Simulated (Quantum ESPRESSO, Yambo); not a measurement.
Planning a run of Yambo 5.3.0 on CdS (Hawleyite). The input:

```
HF_and_locXC
gw0
dyson
ppa
em1d
rim_cut
RandQpts= 1000000
RandGvec= 1 RL
EXXRLvcs= 94 Ry
VXCRLvcs= 376 Ry
Chimod= "HARTREE"
% BndsRnXp
 1 | 251 |
%
NGsBlkXp= 17 Ry
% LongDrXp
 1 | 1 | 1 |
%
% GbndRnge
 1 | 251 |
%
DysSolver= "n"
ExtendOut
PPAPntXp= 27.21138 eV
% QPkrange
 1 | 1 | 12 | 15 |
%
UseNLCC
```

```sh
OMP_NUM_THREADS=1 mpirun -n 8 yambo -F gw6.in -J gw6,gw2_W -C gw6 > gw6.log
```

The stored states that it reads are on a 4×4×4 mesh. It takes space group F-43m (No. 216, cubic). The conventional cell has a = 5.833 Å, b = 5.833 Å, c = 5.833 Å, α = 90.00°, β = 90.00°, γ = 90.00°. Nearest to Cd lie 4 S at 2.53 Å. S has 4 Cd at 2.53 Å nearest. Farther neighbours and most contacts between anions are not listed.

Question: How long will it take on 8 MPI ranks of Arm Neoverse V2, shared host, and how much memory?

It took 51 s; on shared hardware allow 26 s to 1.7 min. Peak host memory was 4.1 GiB.

The screening grows as filled bands × empty bands × pairs of k points, times the square of the screening basis for the matrix.

[Paths, hosts, dates, memory and timing lines, banners, echoed tables and standing remarks are left out of the program output.]

[Logs are printed without paths, hosts, clocks, repeated set-up lines and the standing remarks that a program may print on its own settings, such as how far it seeks lower states.]

[Runs of the session that timed out or met a known fault of the program may be left out.]

[Hosts, paths, dates, database ids (printed as entryN), source tags and the programs' standing remarks are cut or masked in the printed files.]

[This study's Quantum ESPRESSO runs used version 7.5.]
